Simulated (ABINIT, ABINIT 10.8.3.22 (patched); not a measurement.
**TaAgO3 (Pm-3m): bands and cutoff in G0W0 with ABINIT**

Aim: raise bands and screening cutoff together for TaAgO3 (Pm-3m) and follow gap and time.

Calculated with ABINIT 10.8.3.22 (patched build); PBEsol and many-body steps on it, plane waves.

### Step 1. The structure

It takes space group Pm-3m (No. 221, cubic). The conventional cell has a = 3.999 Å, b = 3.999 Å, c = 3.999 Å, α = 90.00°, β = 90.00°, γ = 90.00°. Nearest to Ta lie 6 O at 2.00 Å. Ag has 12 O at 2.83 Å nearest. O has 2 Ta at 2.00 Å nearest. Farther neighbours and most contacts between anions are not listed.

Coordinates:

```cif
data_structure
_symmetry_space_group_name_H-M 'Pm-3m'
_symmetry_Int_Tables_number 221
_cell_length_a 3.9994
_cell_length_b 3.9994
_cell_length_c 3.9994
_cell_angle_alpha 90.000
_cell_angle_beta 90.000
_cell_angle_gamma 90.000
_cell_volume 63.97
loop_
_atom_site_label
_atom_site_type_symbol
_atom_site_symmetry_multiplicity
_atom_site_Wyckoff_symbol
_atom_site_fract_x
_atom_site_fract_y
_atom_site_fract_z
_atom_site_occupancy
Ta1 Ta 1 a 0.00000 0.00000 0.00000 1
Ag1 Ag 1 b 0.50000 0.50000 0.50000 1
O1 O 3 d 0.00000 0.00000 0.50000 1
```

The cell and positions are those that the Materials Project relaxed with its own functionals (PBE, PBE+U or r2SCAN), kept fixed. Spin-orbit coupling is left out unless a step names it.

### Step 2. Empty states on the mesh, 2×2×2 mesh, 140 bands

This step: ABINIT 10.8.3.22 (patched build); DFT, PBEsol, plane waves, norm-conserving pseudopotentials.

The sums over transitions need many empty states on a uniform mesh; this step solves for them.

run.abi

```
acell 3*1.0 Angstrom
rprim 
  3.999370000000 0.000000000000 0.000000000000
  0.000000000000 3.999370000000 0.000000000000
  0.000000000000 0.000000000000 3.999370000000
ntypat 3
znucl 73 47 8
natom 5
typat 1 2 3 3 3
xred 
  0.000000000000 0.000000000000 0.000000000000
  0.500000000000 0.500000000000 0.500000000000
  0.000000000000 0.000000000000 0.500000000000
  0.000000000000 0.500000000000 0.000000000000
  0.500000000000 0.000000000000 0.000000000000
pp_dirpath "pseudos"
pseudos "Ta.upf, Ag.upf, O.upf"
ecut 37
ngkpt 2 2 2
nshiftk 1
shiftk 0 0 0
kptopt 1
chksymbreak 0
iscf -2
irdden 1
istwfk *1
nband 140
nbdbuf 12
tolwfr 1e-09
nstep 60
prtvol 0
indata_prefix "in"
outdata_prefix "out"
tmpdata_prefix "tmp"
```

The run is started by

```console
> abinit run.abi > log
```

Numbers of over 12 decimals in the logs are rounded to 6 here.

The log of the run:

```text
.Version 10.8.3.22 of ABINIT. v10.8.2 released Aug 2026.

 Symmetries : space group Pm -3 m (#221); Bravais cP (primitive cubic)
[... echo of the input left out ...]
== DATASET  1 ==================================================================
-   mpi_nproc: 1, omp_nthreads: -1 (-1 if OMP is not activated)

--- !DatasetInfo
iteration_state: {dtset: 1, }
dimensions: {natom: 5, nkpt: 4, mband: 140, nsppol: 1, nspinor: 1, nspden: 1, mpw: 4697, }
cutoff_energies: {ecut:  37.0, pawecutdg:  -1.0, }
[...]
2.81822    2.84869    2.84869    2.96165    2.96165    2.96165    2.96986    2.96986
   2.96986    2.98922    2.98922    2.98922    3.01242    3.01242    3.01242    3.03073
   3.03581    3.03581    3.08696    3.09028
 prteigrs : prtvol=0 or 1, do not print more k-points.

== END DATASET(S) ==============================================================
================================================================================

 -outvars: echo values of variables after computation  --------
            nband         140
             nkpt           4
          spgroup         221
 [... the other variables as echoed above ...]

 Calculation completed.
```

Wall time 96 s (1 MPI rank of Arm Neoverse V1, shared host); peak memory 0.11 GiB.

This step gave:

- gap: 1.588 eV
- k of the valence top: 0.5, 0.5, 0
- k of the conduction bottom: 0, 0, 0
- least direct gap: 2.171 eV
- k points computed: 4
- lowest point of the top converged band, above the valence top: 71.1657 eV

On this mesh the gap is 1.588 eV.

The density comes from a self-consistent run that is not shown.

### Step 3. Screening, 2×2×2 mesh, 37 bands, screening to 62.6 eV

The RPA dielectric matrix is built and inverted for each q.

This step: RPA screening on PBEsol, plane waves, norm-conserving pseudopotentials.

Edit run.abi of step 2 so:

```diff
@@ -23,10 +23,11 @@
 chksymbreak 0
-iscf -2
-irdden 1
 istwfk *1
-nband 140
-nbdbuf 12
-tolwfr 1e-09
-nstep 60
-prtvol 0
+occopt 1
+irdwfk 1
+optdriver 3
+nband 37
+ecuteps 2.3
+inclvkb 2
+awtr 1
+symchi 1
 indata_prefix "in"
```

The run is started by

```console
> abinit run.abi > log
```

The log of the run:

```text
.Version 10.8.3.22 of ABINIT. v10.8.2 released Aug 2026.

 Symmetries : space group Pm -3 m (#221); Bravais cP (primitive cubic)
[... echo of the input left out ...]
== DATASET  1 ==================================================================
-   mpi_nproc: 1, omp_nthreads: -1 (-1 if OMP is not activated)

--- !DatasetInfo
iteration_state: {dtset: 1, }
dimensions: {natom: 5, nkpt: 4, mband: 37, nsppol: 1, nspinor: 1, nspden: 1, mpw: 4697, }
cutoff_energies: {ecut:  37.0, pawecutdg:  -1.0, }
electrons: {nelect:   5.00000000E+01, charge:   0.00000000E+00, occopt:   1.00000000E+00, tsmear:   1.00000000E-02, }

 SCREENING: Calculation of the susceptibility and dielectric matrices

 Based on a program developped by R.W. Godby, V. Olevano, G. Onida, and L. Reining.
 Incorporated in ABINIT by V. Olevano, G.-M. Rignanese, and M. Torrent.
.Using double precision arithmetic ; gwpc =  8

[... cell and pseudopotentials left out ...]
--------------------------------------------------------------------------------

 ==== K-mesh for the wavefunctions ====
 Number of points in the irreducible wedge :     4
[... list of points left out ...]
 Together with 48 symmetry operations and time-reversal symmetry
 yields     8 points in the full Brillouin Zone.

 ==== Q-mesh for the screening function ====
 Number of points in the irreducible wedge :     4
[... list of points left out ...]
 Together with 48 symmetry operations and time-reversal symmetry
 yields     8 points in the full Brillouin Zone.

 setmesh: FFT mesh size selected  =    25x   25x   25
          total number of points  =        15625

 vcoul_init : cutoff-mode = AUXILIARY_FUNCTION
 q-points for optical limit:   1
     1)      0.000010    0.000020    0.000030

- screening: taking advantage of time-reversal symmetry
- Maximum band index for partially occupied states nbvw = 25
- Remaining bands to be divided among processors   nbcw = 12
- Number of bands treated by each node ~12

 Number of electrons calculated from density =   50.0000; Expected =   50.0000
 average of density, n =  0.115824
 r_s =    1.2726
 omega_plasma =   32.8288 [eV]

 calculating chi0 at frequencies [eV] :
  1    0.000000E+00    0.000000E+00
  2    0.000000E+00    3.282879E+01

--------------------------------------------------------------------------------
  q-point number  1        q = ( 0.000000, 0.000000, 0.000000) [r.l.u.]
--------------------------------------------------------------------------------
[... chi0 elements left out ...]
 For q-point:  0.000010 0.000020 0.000030
  dielectric constant =  11.4265
  dielectric constant without local fields =  11.7793

  Average fulfillment of the sum rule on Im[epsilon] for q-point    1 :     14.12  [%]
[... wings left out ...]
  q-point number  2        q = ( 0.500000, 0.000000, 0.000000) [r.l.u.]
--------------------------------------------------------------------------------
[... chi0 elements left out ...]
  Average fulfillment of the sum rule on Im[epsilon] for q-point    2 :     22.66  [%]

 [... 2 further q-points ...]
```

The job ended after 8.3 s (1 MPI rank; peak memory 0.24 GiB).

This step gave:

* ε∞ with local fields, on this mesh, along the program's q direction: 11.43
* the same without local fields: 11.78
* plasma frequency: 32.83 eV
* plane waves in the screening matrix: 81

Local fields lower ε∞ by 3 %. On a Γ-centred mesh this coarse the value itself is usually too large, while a short band sum pulls it down.

### Step 4. 37 bands, 62.6 eV

The self-energy is evaluated for the states that the input lists, and the levels follow from it, in one-shot runs by the linearised quasiparticle equation.

This step: G0W0 on PBEsol, plane waves, norm-conserving pseudopotentials.

Edit run.abi of step 3 so:

```diff
@@ -26,8 +26,19 @@
 irdwfk 1
-optdriver 3
+optdriver 4
 nband 37
+gwcalctyp 0
+ecutsigx 37
+symsigma 1
+nkptgw 3
+kptgw 
+  0.5000000000 0.5000000000 0.0000000000
+  0.0000000000 0.0000000000 0.0000000000
+  0.5000000000 0.0000000000 0.0000000000
+bdgw 
+  23 27
+  23 29
+  24 28
 ecuteps 2.3
-inclvkb 2
-awtr 1
-symchi 1
+irdscr 1
+ppmodel 1
 indata_prefix "in"
```

The run is started by

```console
> abinit run.abi > log
```

The log of the run:

```text
.Version 10.8.3.22 of ABINIT. v10.8.2 released Aug 2026.

 Symmetries : space group Pm -3 m (#221); Bravais cP (primitive cubic)
[... echo of the input left out ...]
== DATASET  1 ==================================================================
-   mpi_nproc: 1, omp_nthreads: -1 (-1 if OMP is not activated)

--- !DatasetInfo
iteration_state: {dtset: 1, }
dimensions: {natom: 5, nkpt: 4, mband: 37, nsppol: 1, nspinor: 1, nspden: 1, mpw: 4697, }
cutoff_energies: {ecut:  37.0, pawecutdg:  -1.0, }
electrons: {nelect:   5.00000000E+01, charge:   0.00000000E+00, occopt:   1.00000000E+00, tsmear:   1.00000000E-02, }

 SIGMA: Calculation of the GW corrections

 Based on a program developped by R.W. Godby, V. Olevano, G. Onida, and L. Reining.
 Incorporated in ABINIT by V. Olevano, G.-M. Rignanese, and M. Torrent.
.Using double precision arithmetic ; gwpc =  8

[... cell and pseudopotentials left out ...]
--------------------------------------------------------------------------------

 ==== K-mesh for the wavefunctions ====
 Number of points in the irreducible wedge :     4
[... list of points left out ...]
 Together with 48 symmetry operations and time-reversal symmetry
 yields     8 points in the full Brillouin Zone.

 ==== Q-mesh for screening function ====
 Number of points in the irreducible wedge :     4
[... list of points left out ...]
 Together with 48 symmetry operations and time-reversal symmetry
 yields     8 points in the full Brillouin Zone.

 vcoul_init : cutoff-mode = AUXILIARY_FUNCTION
 q-points for optical limit:   1
     1)      0.000010    0.000020    0.000030
 setmesh: FFT mesh size selected  =    45x   45x   45
          total number of points  =        91125

 Number of electrons calculated from density =   50.0000; Expected =   50.0000
 average of density, n =  0.115824
 r_s =    1.2726
 omega_plasma =   32.8288 [eV]

 === KS Band Gaps ===
  >>>> For spin  1
   Minimum direct gap =   2.1713 [eV], located at k-point      :   0.5000  0.0000  0.0000
   Fundamental gap    =   1.5877 [eV], Top of valence bands at :   0.5000  0.5000  0.0000
                                       Bottom of conduction at :   0.0000  0.0000  0.0000
 SIGMA fundamental parameters:
 PLASMON POLE MODEL  1
 number of plane-waves for SigmaX                 4697
 number of plane-waves for SigmaC and W             81
 number of plane-waves for wavefunctions          4697
 number of bands                                    37
 number of independent spin polarizations            1
 number of spinorial components                      1
 number of k-points in IBZ                           4
 number of q-points in IBZ                           4
 number of symmetry operations                      48
 number of k-points in BZ                            8
 number of q-points in BZ                            8
 number of frequencies for dSigma/dE                 9
 frequency step for dSigma/dE [eV]                0.25
 number of omega for Sigma on real axis              0
 max omega for Sigma on real axis  [eV]           0.00
 zcut for avoiding poles [eV]                     0.10

 EPSILON^-1 parameters (SCR file):
 dimension of the eps^-1 matrix on file             81
 dimension of the eps^-1 matrix used                81
 number of plane-waves for wavefunctions          4697
 number of bands                                    37
 number of q-points in IBZ                           4
 number of frequencies                               2
 number of real frequencies                          1
 number of imag frequencies                          1

 matrix elements of self-energy operator (all in [eV])

 Perturbative Calculation

--- !SelfEnergy_ee
iteration_state: {dtset: 1, }
kpoint     : [   0.500,    0.500,    0.000, ]
spin       : 1
KS_gap     :    4.691
QP_gap     :    6.745
Delta_QP_KS:    2.054
data: !SigmaeeData |
     Band     E0 <VxcDFT>   SigX SigC(E0)      Z dSigC/dE  Sig(E)    E-E0       E
       23   5.502 -23.721 -29.563   5.146   0.774  -0.293 -24.260  -0.538   4.963
       24   5.502 -23.721 -29.563   5.146   0.774  -0.293 -24.260  -0.538   4.963
       25   6.058 -21.399 -26.342   5.285   0.755  -0.324 -21.141   0.259   6.316
       26  10.749 -17.780 -11.510  -3.328   0.786  -0.272 -15.468   2.312  13.061
       27  10.749 -17.780 -11.510  -3.328   0.786  -0.272 -15.468   2.312  13.061

--- !SelfEnergy_ee
iteration_state: {dtset: 1, }
kpoint     : [   0.000,    0.000,    0.000, ]
spin       : 1
KS_gap     :    2.709
QP_gap     :    4.009
Delta_QP_KS:    1.301
data: !SigmaeeData |
     Band     E0 <VxcDFT>   SigX SigC(E0)      Z dSigC/dE  Sig(E)    E-E0       E
       23   4.936 -20.181 -25.375   5.655   0.751  -0.332 -19.835   0.346   5.282
[...]
--- !SelfEnergy_ee
iteration_state: {dtset: 1, }
kpoint     : [   0.500,    0.000,    0.000, ]
spin       : 1
KS_gap     :    2.171
QP_gap     :    4.582
Delta_QP_KS:    2.411
data: !SigmaeeData |
     Band     E0 <VxcDFT>   SigX SigC(E0)      Z dSigC/dE  Sig(E)    E-E0       E
[...]
26   8.058 -14.934  -8.814  -3.433   0.816  -0.226 -12.742   2.192  10.249
       27  10.688 -17.776 -11.640  -3.228   0.787  -0.271 -15.488   2.288  12.976
       28  10.688 -17.776 -11.640  -3.228   0.787  -0.271 -15.488   2.288  12.976

== END DATASET(S) ==============================================================
================================================================================

 -outvars: echo values of variables after computation  --------
           etotal      0.0000000000E+00
            nband          37
             nkpt           4
          spgroup         221
 [... the other variables as echoed above ...]

 Calculation completed.
```

Elapsed: 7.5 s, on 1 MPI rank; peak memory 0.27 GiB.

Numbers from this step:

| Property | Result |
| --- | --- |
| G0W0 gap on the points computed | 2.976 eV |
| starting gap on the mesh | 1.588 eV |
| k of the valence top | 0.5, 0.5, 0 |
| k of the conduction bottom | 0, 0, 0 |
| Z at the valence top | 0.755 |
| Z at the conduction bottom | 0.83 |
| least direct G0W0 gap on the computed points | 4.01 eV |

The gap on the mesh goes from 1.59 eV to 2.98 eV, a correction of +1.39 eV.

### Step 5. Screening, 2×2×2 mesh, 67 bands, screening to 114.3 eV

This step: RPA screening on PBEsol, plane waves, norm-conserving pseudopotentials.

Edit run.abi of step 4 so:

```diff
@@ -26,19 +26,8 @@
 irdwfk 1
-optdriver 4
-nband 37
-gwcalctyp 0
-ecutsigx 37
-symsigma 1
-nkptgw 3
-kptgw 
-  0.5000000000 0.5000000000 0.0000000000
-  0.0000000000 0.0000000000 0.0000000000
-  0.5000000000 0.0000000000 0.0000000000
-bdgw 
-  23 27
-  23 29
-  24 28
-ecuteps 2.3
-irdscr 1
-ppmodel 1
+optdriver 3
+nband 67
+ecuteps 4.2
+inclvkb 2
+awtr 1
+symchi 1
 indata_prefix "in"
```

The run is started by

```console
> abinit run.abi > log
```

The log of the run:

```text
.Version 10.8.3.22 of ABINIT. v10.8.2 released Aug 2026.

 Symmetries : space group Pm -3 m (#221); Bravais cP (primitive cubic)
[... echo of the input left out ...]
== DATASET  1 ==================================================================
-   mpi_nproc: 1, omp_nthreads: -1 (-1 if OMP is not activated)

--- !DatasetInfo
iteration_state: {dtset: 1, }
dimensions: {natom: 5, nkpt: 4, mband: 67, nsppol: 1, nspinor: 1, nspden: 1, mpw: 4697, }
cutoff_energies: {ecut:  37.0, pawecutdg:  -1.0, }
electrons: {nelect:   5.00000000E+01, charge:   0.00000000E+00, occopt:   1.00000000E+00, tsmear:   1.00000000E-02, }

 SCREENING: Calculation of the susceptibility and dielectric matrices

 Based on a program developped by R.W. Godby, V. Olevano, G. Onida, and L. Reining.
 Incorporated in ABINIT by V. Olevano, G.-M. Rignanese, and M. Torrent.
.Using double precision arithmetic ; gwpc =  8

[... cell and pseudopotentials left out ...]
--------------------------------------------------------------------------------

 ==== K-mesh for the wavefunctions ====
 Number of points in the irreducible wedge :     4
[... list of points left out ...]
 Together with 48 symmetry operations and time-reversal symmetry
 yields     8 points in the full Brillouin Zone.

 ==== Q-mesh for the screening function ====
 Number of points in the irreducible wedge :     4
[... list of points left out ...]
 Together with 48 symmetry operations and time-reversal symmetry
 yields     8 points in the full Brillouin Zone.

 setmesh: FFT mesh size selected  =    27x   27x   27
          total number of points  =        19683

 vcoul_init : cutoff-mode = AUXILIARY_FUNCTION
 q-points for optical limit:   1
     1)      0.000010    0.000020    0.000030

- screening: taking advantage of time-reversal symmetry
- Maximum band index for partially occupied states nbvw = 25
- Remaining bands to be divided among processors   nbcw = 42
- Number of bands treated by each node ~42

 Number of electrons calculated from density =   50.0000; Expected =   50.0000
 average of density, n =  0.115824
 r_s =    1.2726
 omega_plasma =   32.8288 [eV]

 calculating chi0 at frequencies [eV] :
  1    0.000000E+00    0.000000E+00
  2    0.000000E+00    3.282879E+01

--------------------------------------------------------------------------------
  q-point number  1        q = ( 0.000000, 0.000000, 0.000000) [r.l.u.]
--------------------------------------------------------------------------------
[... chi0 elements left out ...]
 For q-point:  0.000010 0.000020 0.000030
  dielectric constant =  11.6432
  dielectric constant without local fields =  12.1938

  Average fulfillment of the sum rule on Im[epsilon] for q-point    1 :     36.77  [%]
[... wings left out ...]
  q-point number  2        q = ( 0.500000, 0.000000, 0.000000) [r.l.u.]
--------------------------------------------------------------------------------
[... chi0 elements left out ...]
  Average fulfillment of the sum rule on Im[epsilon] for q-point    2 :     47.50  [%]

 [... 2 further q-points ...]
```

Elapsed: 23 s, on 1 MPI rank; peak memory 0.26 GiB.

Numbers from this step:

```yaml
eps_infinity_with_local_fields_on_this_mesh_along_the_program_s_q_direction: 11.64
the_same_without_local_fields: 12.19
plasma_frequency: 32.83 eV
plane_waves_in_the_screening_matrix: 179
```

(Part 1 of 2 ends here.)

[Paths, hosts, dates, memory and timing lines, banners, echoed tables and standing remarks are left out of the program output.]

[Logs are printed without paths, hosts, clocks, repeated set-up lines and the standing remarks that a program may print on its own settings, such as how far it seeks lower states.]

[Runs of the session that timed out or met a known fault of the program may be left out.]

[Hosts, paths, dates, database ids (printed as entryN), source tags and the programs' standing remarks are cut or masked in the printed files.]

[G0W0 gaps are taken among the corrected bands and points alone; a level outside them can change the order at an edge.]

[Where the unnamed code stands beside ABINIT at settings called matched, ABINIT's density can come from a denser mesh and the files from another edition; pairs whose starting gaps differed by over 0.03 eV were left out, so agreement reads better than it is.]
